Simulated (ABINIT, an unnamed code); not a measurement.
SnS2 (P-3m1), treated twice.

Symmetry: P-3m1, No. 164, trigonal system. The conventional cell has a = 3.646 Å, b = 3.646 Å, c = 5.893 Å, α = 90.00°, β = 90.00°, γ = 120.00°. Sn has 6 S at 2.58 Å nearest. Nearest to S lie 3 Sn at 2.58 Å. Farther neighbours and most contacts between anions are not listed.

```
Sn S
1.0
     3.64560    0.00000    0.00000
    -1.82280    3.15718    0.00000
     0.00000    0.00000    5.89340
Sn S
1 2
Direct
  0.00000 0.00000 0.00000
  0.33333 0.66667 0.25224
  0.66667 0.33333 0.74776
```

 The runs that relaxed it are not among those shown.

The first (ABINIT, G0W0 on PBE, norm-conserving files, 3×3×2 mesh, 194 bands, screening to 176.9 eV, Godby-Needs plasmon pole) moved the gap on the mesh from 1.88 eV to 2.76 eV.

Q: What gap does the second give (ABINIT, G0W0 on PBE, norm-conserving files, 3×3×2 mesh, 194 bands, screening to 176.9 eV, Hybertsen-Louie plasmon pole)?

2.73 eV, that is −0.03 eV from the first. These two treatments agree here; that need not hold for other pole counts or grids.

In the G0W0 run levels were corrected at 2 k points alone, so a gap called «on the mesh» is the least over those, and an edge elsewhere would be missed.

A denser mesh or path gives a starting gap of 1.38 eV: the GW mesh misses a band edge, so its gaps are not the fundamental one.

Wall times in the study that this comes from, which may hold more runs than are used here (ABINIT, PBE, SnS2, 3 atoms, cutoff 38 Ha), all on 8 MPI ranks of Intel Xeon 6975P-C (Granite Rapids), shared host:

| run | k-mesh | bands | screening cutoff | frequencies | runs | wall time |
| --- | --- | --- | --- | --- | --- | --- |
| SCF | 6×6×4 | – | – | – | 1 | 15 s |
| states at fixed density | 3×3×2 | 460 | – | – | 1 | 94 s |
| screening | 3×3×2 | 194 | 6.5 Ha | plasmon pole | 1 | 29 s |
| G0W0 self-energy | 3×3×2 | 194 | 6.5 Ha | plasmon pole | 2 | 13 to 15 s each |

Each time is that of one step. Some steps read the files of earlier runs, which need not all be listed here.

[Paths, hosts, dates, memory and timing lines, banners, echoed tables and standing remarks are left out of the program output.]

[Logs are printed without paths, hosts, clocks, repeated set-up lines and the standing remarks that a program may print on its own settings, such as how far it seeks lower states.]

[Runs of the session that timed out or met a known fault of the program may be left out.]

[Hosts, paths, dates, database ids (printed as entryN), source tags and the programs' standing remarks are cut or masked in the printed files.]

[G0W0 gaps are taken among the corrected bands and points alone; a level outside them can change the order at an edge.]

[Where the unnamed code stands beside ABINIT at settings called matched, ABINIT's density can come from a denser mesh and the files from another edition; pairs whose starting gaps differed by over 0.03 eV were left out, so agreement reads better than it is.]
